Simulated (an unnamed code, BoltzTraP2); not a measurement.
# Band extrema and thermoelectric coefficients of KI

Wanted: the gap, valleys, effective masses and constant-relaxation-time transport of KI.

Main program and level: unnamed code; DFT LDA, scalar-relativistic, plane waves, PAW.

### Step 1. The structure

The structure is orthorhombic, space group Cmcm (No. 63). Conventional cell: a = 5.025 Å, b = 8.510 Å, c = 8.677 Å, α = 90.00°, β = 90.00°, γ = 90.00°. Nearest to K lie 6 I at 3.59 to 3.62 Å. Nearest to I lie 6 K at 3.59 to 3.62 Å. Farther neighbours and most contacts between anions are not listed.

### Step 2. A first look on a coarse mesh

A coarse mesh with broad smearing shows cheaply whether there is a gap and how far the cell is from rest. The later settings follow from it.

Input file input.yaml:

```yaml
crystal:
  lattice:
    - [2.51266, -4.255227, 0.0]
    - [2.51266, 4.255227, 0.0]
    - [0.0, 0.0, 8.676589]
  atoms:
    - { symbol: K, position: [0.5, 0.5, 0.5] }
    - { symbol: K, position: [0.5, 0.5, 0.0] }
    - { symbol: I, position: [0.84023, 0.15977, 0.25] }
    - { symbol: I, position: [0.15977, 0.84023, 0.75] }
kpoints:
  mp_grid: { grid: [4, 4, 2] }
hamiltonian:
  xc: lda
scf:
  occupations: { method: gaussian, width: 0.1 }
output:
  forces: true
  stress: true
  eigenvalues: true
```

Run with:

```console
$ dft run input.yaml --threads 2 --pin off --max-ram 5120MiB --backend cpu --events-out ev --progress --plain --runs-dir out
```

Numbers of over 12 decimals in the logs are rounded to 6 here.

What it wrote:

```text
Engine: dft, aarch64-unknown-linux-gnu
Pseudopotentials: kind: paw
Pseudopotential: K, paw, valence charge 9, recommended cutoff 420 eV (normal), K.paw
Pseudopotential: I, paw, valence charge 17, recommended cutoff 420 eV (normal), I.paw
Functional definition: SPW92
  exchange = slater_x
  correlation = pw_c
Crystal: 4 atoms, lattice volume = 185.539 Å³
Basis set: ecut = 420 eV, 3643 PW (Γ)
Bands: 32, of which v1, the nominal top of the filled ones, is band 26 counted from 1 (25 counted from 0)
Symmetry: 8 space group operations
Space group: Cmcm (ITA 63), of the structure as read, at distance tolerance 5.7e-5 Å
k-points: 14 of 32
Non-local potential: K, projectors of the file, l = 0: 3, l = 1: 2, l = 2: 2
Non-local potential: I, projectors of the file, l = 0: 2, l = 1: 2, l = 2: 2, l = 3: 2
PAW form: soft (Blöchl's): semilocal exchange-correlation on the pseudo side does not see the compensation charge
PAW frozen core: K, regenerated for the run's functional, and the local potential with it (the file was generated under x = pbe(κ = 0.804, μ = 0.219515), c = pbe(β = 0.066725))
PAW frozen core: I, regenerated for the run's functional, and the local potential with it (the file was generated under x = pbe(κ = 0.804, μ = 0.219515), c = pbe(β = 0.066725))
PAW one-centre angular grid: K, 110 points (default); XC on 64 Gauss nodes
PAW one-centre angular grid: I, 590 points (default); XC on 64 Gauss nodes
Initial density: superposition of atomic densities (neutral atoms: chi_scale 0, normalization atom), corrected by the library's trained network
Initial wavefunctions: pseudopotential atomic-orbital guess
Functional: x = slater, c = lda
SCF iter   1: F=—  HF=-17709.954776 eV  |F-HF|=—  |Δ(HF+E_count)|=         —  Δρ=4.16e-3  dr2=1.51e-2  ethr=1.77e-3  ⟨swp⟩=9.6  Hψ=2365  notcnv=0
preconditioner: auto → Resta (q_TF=auto, 2.207 Å⁻¹)  ε∞=2.2  [insulator: Δε(μ)=3.376 eV  Ē_g=12.956 eV  σ=0.100 eV  W_gap=1.00  n_scr=36 (ndim 8)  ℏωp=14.4 eV  f_vac=0.167  D(μ)=0.00/eV (n_scr^D=0)  ε∞_Penn≈2.2]
SCF iter   2: F=—  HF=-17709.950577 eV  |F-HF|=—  |Δ(HF+E_count)|=   4.20e-3  Δρ=2.31e-3  dr2=4.76e-3  ethr=2.91e-5  ⟨swp⟩=1.7  Hψ=676  notcnv=0  defer=2
SCF iter   3: F=—  HF=-17709.950110 eV  |F-HF|=—  |Δ(HF+E_count)|=   4.67e-4  Δρ=4.84e-4  dr2=3.56e-4  ethr=9.15e-6  ⟨swp⟩=2.0  Hψ=787  notcnv=0  defer=1
automatic band count: iteration 3 solves 31 bands in place of 32: the levels show a gap, and the empty bands left out lie too high to hold charge; the band table lists the bands solved (type scf.n_extra_bands for more)
SCF iter   4: F=—  HF=-17709.949858 eV  |F-HF|=—  |Δ(HF+E_count)|=   2.52e-4  Δρ=1.93e-4  dr2=4.96e-5  ethr=6.85e-7  ⟨swp⟩=2.0  Hψ=787  notcnv=0  defer=1
SCF iter   5: F=—  HF=-17709.949784 eV  |F-HF|=—  |Δ(HF+E_count)|=   7.41e-5  Δρ=5.46e-5  dr2=3.93e-6  ethr=9.54e-8  ⟨swp⟩=2.0  Hψ=787  notcnv=0  defer=1
SCF iter   6: F=—  HF=-17709.949782 eV  |F-HF|=—  |Δ(HF+E_count)|=   2.12e-6  Δρ=1.32e-5  dr2=2.77e-7  ethr=7.55e-9  ⟨swp⟩=2.0  Hψ=787  notcnv=0  defer=1
SCF iter   7: F=-17709.949782 eV  HF=-17709.949782 eV  |F-HF|=1.24e-8  |Δ(HF+E_count)|=   5.58e-8  Δρ=2.96e-6  dr2=9.97e-9  ethr=1.92e-10  ⟨swp⟩=10.1  Hψ=1990  notcnv=0
SCF 1 converged in 7 iterations: F = -17709.949782 eV  dr2 = 9.97e-9
  greatest PAW one-centre occupation: 1.000 electrons in one spin orbital (limit 2), on the I atom at site 3 (counted from 0), in its partial waves of l = 2
SCF converged after 7 iterations
Free energy (F): -17709.949782 eV
Harris-Foulkes:  -17709.949782 eV  (|F-HF|=1.24e-8)
Internal energy: -17709.949782 eV  (E = F + TS)
E sigma→0 (E₀):  -17709.949782 eV
Fermi energy:    3.410333 eV
--- Per-component energies (eV) ---
  E_band       = -1075.321771
  E_kinetic    = 885.354121
  E_local      = -5803.744225  (includes V_loc(G=0)·N_el)
  E_nonlocal   = -139.740420
  E_hartree    = 2734.431913
  E_xc         = -519.657017
  E_vxc        = -583.270808  (∫ρ·V_xc dr)
  E_paw        = -10806.579851  (= ΣΔE_a)
  E_vpaw       = -902.792098  (= ΣTr[D̂ρ^β])
  E_aug_tail   = 0.000094  (compensation charges beyond the density's cutoff)
  E_ewald      = -4062.091827
  E_core_change = 2.077430  (= ΣΔE_core)
  E_smearing   = -0.000000  (= −TS)
  E_closure    = 0.000000  (closes the sum)
  Σ components = -17709.949782   (vs F -17709.949782, Δ=0.00e0)
--- Forces (eV/Å), atoms counted from 1 ---
  atom   1  K      0.00000000     0.00000000     0.00000000
  atom   2  K      0.00000000     0.00000000    -0.00000000
  atom   3  I      0.00000000     0.02892666     0.00000000
  atom   4  I     -0.00000000    -0.02892666    -0.00000000
  max |Σ_I F_I| component: 3.47e-18 eV/Å
--- Stress (GPa, compression-positive) ---
       -1.700104       0.000000       0.000000
        0.000000      -1.590183       0.000000
        0.000000       0.000000      -1.733994
  P = ⅓ Tr σ = -1.6748 GPa (-16.748 kbar)
--- Band table (eV; the first three rows and the last of 14) ---
  k-point 0: bands = [... 22 lower, 1.4551, 1.5101, 1.6512, 1.7160, 5.1046, 6.8942, 7.1820, 8.1209, ... 1 higher]
  k-point 1: bands = [... 22 lower, 1.5173, 1.5173, 1.5804, 1.5804, 6.2089, 6.2089, 7.7705, 7.7705, ... 1 higher]
  k-point 2: bands = [... 22 lower, 1.0768, 1.3773, 1.3867, 1.5466, 6.1537, 6.9735, 7.8422, 7.8700, ... 1 higher]
  k-point 13: bands = [... 22 lower, 1.2072, 1.2072, 1.2966, 1.2966, 6.9239, 6.9239, 7.1554, 7.1554, ... 1 higher]
```

Wall time 1.7 s (2 threads of Arm Neoverse V2, shared host); peak memory 0.4 GiB.

The column dr2 measures how far the density is from self-consistency, as an energy; F and HF (Harris–Foulkes) agree once it is small.

A gap read on the k-mesh alone can miss the band edges.

Numbers from this step:

```
free energy                         : -17709.9498 eV
pressure                            : -1.675 GPa
energy per atom                     : -4427.4874 eV
volume per atom                     : 46.38 Å³
VBM k                               : 0, 0, 0
CBM k                               : 0, 0, 0
gap on the ground-state mesh        : 3.389 eV
direct gap on the ground-state mesh : 3.389 eV
```

The cell starts stretched (-1.7 GPa), and the mesh shows a gap of 3.39 eV.

### Step 3. Relaxing the structure

Gaps and masses hang on the geometry, which is therefore relaxed at this level first.

input.yaml, the sections that differ from step 2:

```yaml
kpoints:
  mp_grid: { grid: [6, 6, 4] }
scf:
  occupations: { method: gaussian, width: 0.02 }
relax:
  adjacent_minimum: "off"
  f_tol: 0.005
  max_steps: 80
  cell: { stress_tol: 0.05 }
# crystal, hamiltonian, output: as in step 2
```

What it wrote:

```text
[...]
Crystal: 4 atoms, lattice volume = 185.539 Å³
Basis set: ecut = 420 eV, 3643 PW (Γ)
Bands: 32, of which v1, the nominal top of the filled ones, is band 26 counted from 1 (25 counted from 0)
Symmetry: 8 space group operations
[...]
k-points: 39 of 144
[...]
SCF iter   1: F=—  HF=-17709.956514 eV  |F-HF|=—  |Δ(HF+E_count)|=         —  Δρ=4.16e-3  dr2=1.54e-2  ethr=1.77e-3  ⟨swp⟩=10.7  Hψ=7017  notcnv=0  defer=1
[...]
SCF iter   7: F=-17709.951492 eV  HF=-17709.951492 eV  |F-HF|=9.48e-9  |Δ(HF+E_count)|=   1.27e-8  Δρ=2.68e-6  dr2=8.03e-9  ethr=1.92e-10  ⟨swp⟩=11.2  Hψ=5680  notcnv=0
SCF 1 converged in 7 iterations: F = -17709.951492 eV  dr2 = 8.03e-9
[...]
relax step   1: F+E_penalty+E_count = -17709.95149151 eV  Δ(F+E_penalty+E_count) = +0.000e0 eV  max|allowed force component| = 2.886e-2 eV/Å  Δτ_max = 0.0000 Å  P = -1.680 GPa  Ω = 185.539 Å³  (7 SCF iters, dr2 threshold 1.00e-7 eV, accepted)
Crystal: 4 atoms, lattice volume = 174.813 Å³
Basis set: ecut = 420 eV, 3405 PW (Γ)
[...]
iter 1 solved again at ethr=2.54e-5 eV; its pass at ethr=3.10e-3 eV (dr2=1.32e-2 eV) is discarded
[...]
SCF iter   6: F=-17710.050490 eV  HF=-17710.050490 eV  |F-HF|=2.85e-9  |Δ(HF+E_count)|=   3.60e-7  Δρ=3.92e-6  dr2=3.64e-8  ethr=7.69e-10  ⟨swp⟩=7.3  Hψ=5595  notcnv=0
SCF 2 converged in 6 iterations: F = -17710.050490 eV  dr2 = 3.64e-8
relax step   2: F+E_penalty+E_count = -17710.05049040 eV  Δ(F+E_penalty+E_count) = -9.900e-2 eV  max|allowed force component| = 2.499e-2 eV/Å  Δτ_max = 0.0121 Å  P = -1.204 GPa  Ω = 174.813 Å³  energy of the carried Pulay correction = +1.011e-3 eV  (6 SCF iters, dr2 threshold 4.00e-7 eV, accepted)
Crystal: 4 atoms, lattice volume = 153.330 Å³
Basis set: ecut = 420 eV, 3021 PW (Γ)
[...]
SCF iter   6: F=-17710.108423 eV  HF=-17710.108423 eV  |F-HF|=6.29e-8  |Δ(HF+E_count)|=   9.49e-7  Δρ=7.05e-6  dr2=8.86e-8  ethr=7.69e-10  ⟨swp⟩=8.4  Hψ=5684  notcnv=0
the search or the solves at the SCF's close seem to have found levels that the self-consistency loop had missed (the run counts 1). By its estimate they hold under 1e-12 electrons; where the run keeps them, the occupations were computed again with them
SCF 3 converged in 6 iterations: F = -17710.108423 eV  dr2 = 8.86e-8
relax step   3: F+E_penalty+E_count = -17710.10842341 eV  Δ(F+E_penalty+E_count) = -5.793e-2 eV  max|allowed force component| = 2.075e-2 eV/Å  Δτ_max = 0.0436 Å  P = +0.618 GPa  Ω = 153.330 Å³  energy of the carried Pulay correction = +3.229e-3 eV  (6 SCF iters, dr2 threshold 4.00e-7 eV, accepted)
[...]
relax step   4: F+E_penalty+E_count = -17710.11740266 eV  Δ(F+E_penalty+E_count) = -8.979e-3 eV  max|allowed force component| = 9.148e-4 eV/Å  Δτ_max = 0.0152 Å  P = -0.004 GPa  Ω = 159.180 Å³  energy of the carried Pulay correction = +2.597e-3 eV  (5 SCF iters, dr2 threshold 4.00e-7 eV, accepted)
[...]
relax step   5: F+E_penalty+E_count = -17710.11889983 eV  Δ(F+E_penalty+E_count) = -1.497e-3 eV  max|allowed force component| = 9.151e-4 eV/Å  Δτ_max = 0.0099 Å  P = -0.012 GPa  Ω = 159.055 Å³  energy of the carried Pulay correction = +2.611e-3 eV  (5 SCF iters, dr2 threshold 5.48e-8 eV, accepted)
[...]
SCF iter   5: F=-17710.116609 eV  HF=-17710.116609 eV  |F-HF|=3.64e-12  |Δ(HF+E_count)|=  1.42e-10  Δρ=8.04e-8  dr2=9.74e-12  ethr=1.00e-12  ⟨swp⟩=4.8  Hψ=5638  notcnv=0
SCF 6 converged in 5 iterations: F = -17710.116609 eV  dr2 = 9.74e-12
relax step   6: F+E_penalty+E_count = -17710.11660930 eV  Δ(F+E_penalty+E_count) = +2.291e-3 eV  max|allowed force component| = 8.654e-4 eV/Å  Δτ_max = 0.0000 Å  P = -0.019 GPa  Ω = 159.055 Å³  stress off target by 3.09e-2 GPa  SCF on the basis re-selected at this cell (its energy is not comparable with the rows above)  (5 SCF iters)
basis re-selected at this cell: Δ(F+E_penalty+E_count) = +2.291e-3 eV, ΔP = -0.007 GPa vs the last step (what re-selecting the basis moved, of the pressure what is left beyond the Pulay correction that the steps carried, after the strain that the cell walked since its last selection, with what the two solves' SCF thresholds leave and, on support functions, any second-order correction that the steps lacked; it is no measure of the basis error at this ecutwfc). The dense FFT grid was sized anew with the basis: this SCF ran on 32×32×60 points, the steps before it on 36×36×60, so part of this shift can come from that change (see relax.cell in the input reference). [rest of the remark cut]
SCF converged after 5 iterations
Free energy (F): -17710.116609 eV
[...]
Internal energy: -17710.116609 eV  (E = F + TS)
E sigma→0 (E₀):  -17710.116609 eV
Fermi energy:    4.840582 eV
[...]
--- Forces (eV/Å), atoms counted from 1 ---
  atom   1  K     -0.00000000    -0.00000000    -0.00000000
  atom   2  K      0.00000000    -0.00000000     0.00000000
  atom   3  I      0.00000000    -0.00086535     0.00000000
  atom   4  I     -0.00000000     0.00086535    -0.00000000
  max |Σ_I F_I| component: 1.08e-19 eV/Å
--- Stress (GPa, compression-positive) ---
       -0.010210       0.000000       0.000000
        0.000000      -0.015479       0.000000
        0.000000       0.000000      -0.030852
  P = ⅓ Tr σ = -0.0188 GPa (-0.188 kbar)
--- Band table (eV; the first three rows and the last of 39) ---
  k-point 0: bands = [... 22 lower, 2.5919, 2.7203, 2.9613, 2.9653, 6.7159, 8.2780, 8.3596, 9.4363, ... 2 higher]
  k-point 1: bands = [... 22 lower, 2.6380, 2.6419, 2.9013, 2.9052, 7.1508, 8.2841, 8.4664, 9.5596, ... 2 higher]
  k-point 2: bands = [... 22 lower, 2.7647, 2.7647, 2.7686, 2.7686, 7.9141, 7.9141, 9.1203, 9.1203, ... 2 higher]
  k-point 38: bands = [... 22 lower, 2.2968, 2.2968, 2.5098, 2.5098, 8.2718, 8.2718, 8.4804, 8.4804, ... 2 higher]
--- Relaxed structure (5 steps of the walk, 5 accepted, 1 SCFs on fresh bases) ---
  F+E_penalty+E_count = -17710.11660930 eV   max|allowed force component| = 8.654e-4 eV/Å   (the final SCF, on the basis selected at the relaxed cell)
  cell:  # Å, volume = 159.0553 Å³
    - [2.350272, -4.076045, 1.504267936871853e-17]
    - [2.350272, 4.076045, 1.5042679368718542e-17]
    - [5.1944611026223286e-17, 0, 8.301589]
  atoms:
    - { symbol: K, position: [0.5, 0.5, 0.5] }
    - { symbol: K, position: [0.5, 0.5, 0.0] }
    - { symbol: I, position: [0.833070, 0.166930, 0.25] }
    - { symbol: I, position: [0.166930, 0.833070, 0.750000] }
```

The job ended after 28 s (2 threads; peak memory 0.52 GiB).

Relaxation path:

| step | energy less that of the first step (eV) | largest force component (eV/Å) | pressure (GPa) | volume (Å³) |
| --- | --- | --- | --- | --- |
| 1 | 0.0000 | 0.0289 | -1.68 | 185.54 |
| 2 | -0.0990 | 0.0250 | -1.20 | 174.81 |
| 3 | -0.1569 | 0.0208 | 0.62 | 153.33 |
| 4 | -0.1659 | 0.0009 | 0.00 | 159.18 |
| 5 | -0.1674 | 0.0009 | -0.01 | 159.06 |
| 6* | -0.1651 | 0.0009 | -0.02 | 159.06 |

Relaxation steps marked * repeat the geometry before them on a plane-wave basis chosen anew for their cell, so energy and pressure can jump there.

The run keeps the 8 symmetry operations that it works with, so distortions that break them were not tested.

| cell as run | before | after | change |
| --- | --- | --- | --- |
| a (Å) | 4.942 | 4.705 | -4.8 % |
| b (Å) | 4.942 | 4.705 | -4.8 % |
| c (Å) | 8.677 | 8.302 | -4.3 % |
| γ (°) | 118.88 | 120.06 | +1.0 % |
| volume (Å³/atom) | 46.38 | 39.76 | -14.3 % |

The atoms that moved most (Å, as changes of fractional coordinates times the final cell):

| atom | dx | dy | dz | length |
| --- | --- | --- | --- | --- |
| I3 | 0.000 | 0.058 | 0.000 | 0.058 |
| I4 | 0.000 | -0.058 | 0.000 | 0.058 |

This step gave:

```
free energy                         : -17710.1166 eV
pressure                            : -0.01885 GPa
energy per atom                     : -4427.5292 eV
volume per atom                     : 39.76 Å³
gap on the ground-state mesh        : 3.751 eV
direct gap on the ground-state mesh : 3.751 eV
```

The relaxation ends with a largest force component of 8.6e-4 eV/Å and a pressure of -0.02 GPa.

### Step 4. Relaxation

This relaxation starts from the cell in which the run before ended, with a plane-wave basis chosen for that cell.

input.yaml, the sections that differ from step 3:

```yaml
crystal:
  lattice:
    - [2.3502716058, -4.0760451277, 0.0]
    - [2.3502716058, 4.0760451277, 0.0]
    - [0.0, 0.0, 8.301589374]
  atoms:
    - { symbol: K, position: [0.5, 0.5, 0.5] }
    - { symbol: K, position: [0.5, 0.5, 0.0] }
    - { symbol: I, position: [0.8330696403, 0.1669303597, 0.25] }
    - { symbol: I, position: [0.1669303597, 0.8330696403, 0.75] }
# kpoints, hamiltonian, scf, output, relax: as in step 3
```

What it wrote:

```text
[...]
Crystal: 4 atoms, lattice volume = 159.055 Å³
Basis set: ecut = 420 eV, 3069 PW (Γ)
Bands: 32, of which v1, the nominal top of the filled ones, is band 26 counted from 1 (25 counted from 0)
Symmetry: 8 space group operations
[...]
k-points: 39 of 144
[...]
--- Relaxed structure (1 steps of the walk, 1 accepted, 1 SCFs on fresh bases) ---
[...]
cell:  # Å, volume = 159.0553 Å³
    - [2.3502716058, -4.0760451277, 0.0]
    - [2.3502716058, 4.0760451277, 0.0]
    - [0.0, 0.0, 8.301589374]
  atoms:
    - { symbol: K, position: [0.5, 0.5, 0.500000] }
    - { symbol: K, position: [0.5, 0.5, 0.0] }
    - { symbol: I, position: [0.8330696403, 0.166930, 0.250000] }
    - { symbol: I, position: [0.166930, 0.8330696403, 0.750000] }
[key lines of the parts left out:]
SCF converged after 5 iterations
Free energy (F): -17710.116609 eV
Fermi energy:    4.840582 eV
P = ⅓ Tr σ = -0.0188 GPa (-0.188 kbar)
```

It took 9.9 s on 2 threads; peak memory 0.47 GiB.

Little changed from the start: no atom moved by 0.005 Å and no cell edge by 0.1 %.

### Step 5. Tight relaxation

The runs that follow take small differences, which need a base closer to rest than an ordinary relaxation gives.

Changes to input.yaml since step 4:

```diff
@@ -15,3 +15,3 @@
 scf:
-  occupations: { method: gaussian, width: 0.02 }
+  occupations: { method: fixed }
 output:
@@ -22,4 +22,4 @@
   adjacent_minimum: "off"
-  f_tol: 0.005
-  max_steps: 80
-  cell: { stress_tol: 0.05 }
+  f_tol: 0.001
+  max_steps: 60
+  cell: { stress_tol: 0.01 }
```

What it wrote:

```text
[...]
Crystal: 4 atoms, lattice volume = 159.055 Å³
Basis set: ecut = 420 eV, 3069 PW (Γ)
Bands: 32, of which v1, the nominal top of the filled ones, is band 26 counted from 1 (25 counted from 0)
Symmetry: 8 space group operations
[...]
k-points: 39 of 144
[...]
--- Relaxed structure (3 steps of the walk, 3 accepted, 1 SCFs on fresh bases) ---
[...]
cell:  # Å, volume = 158.8609 Å³
    - [2.350891, -4.074271, 0.0]
    - [2.350891, 4.074271, 0.0]
    - [0.0, 0.0, 8.292869]
  atoms:
    - { symbol: K, position: [0.5, 0.5, 0.500000] }
    - { symbol: K, position: [0.5, 0.5, 0] }
    - { symbol: I, position: [0.833241, 0.166759, 0.250000] }
    - { symbol: I, position: [0.166759, 0.833241, 0.750000] }
[key lines of the parts left out:]
SCF converged after 6 iterations
Free energy (F): -17710.116630 eV
Fermi energy:    2.973705 eV
P = ⅓ Tr σ = 0.0019 GPa (0.019 kbar)
```

It took 18 s on 2 threads; peak memory 0.47 GiB; 35 s of CPU time.

Relaxation path:

| step | energy less that of the first step (eV) | largest force component (eV/Å) | pressure (GPa) | volume (Å³) |
| --- | --- | --- | --- | --- |
| 1 | 0.0000 | 0.0009 | -0.02 | 159.06 |
| 2 | 0.0000 | 0.0005 | -0.01 | 158.97 |
| 3 | 0.0000 | 0.0001 | 0.00 | 158.86 |
| 4* | 0.0000 | 0.0001 | 0.00 | 158.86 |

Relaxation steps marked * repeat the geometry before them on a plane-wave basis chosen anew for their cell, so energy and pressure can jump there.

Forces are held to the 8 operations that the run works with; a distortion that breaks them can't arise in this run.

| conventional cell, symmetrised | before | after | change |
| --- | --- | --- | --- |
| a (Å) | 4.703 | 4.703 | +0.0 % |
| b (Å) | 4.703 | 4.703 | +0.0 % |
| c (Å) | 8.302 | 8.293 | -0.1 % |
| volume (Å³/atom) | 39.76 | 39.72 | -0.1 % |

Numbers from this step:

```
pressure                            : 0.001918 GPa
volume per atom                     : 39.72 Å³
gap on the ground-state mesh        : 3.757 eV
direct gap on the ground-state mesh : 3.757 eV
```

(Continued in part 2 of 3.)

[Launcher and loader lines and one remark on files are left out of these logs.]

[Logs are printed without paths, hosts, clocks, repeated set-up lines and the standing remarks that a program may print on its own settings, such as how far it seeks lower states.]

[Hosts, paths, dates, database ids (printed as entryN), source tags and the programs' standing remarks are cut or masked in the printed files.]
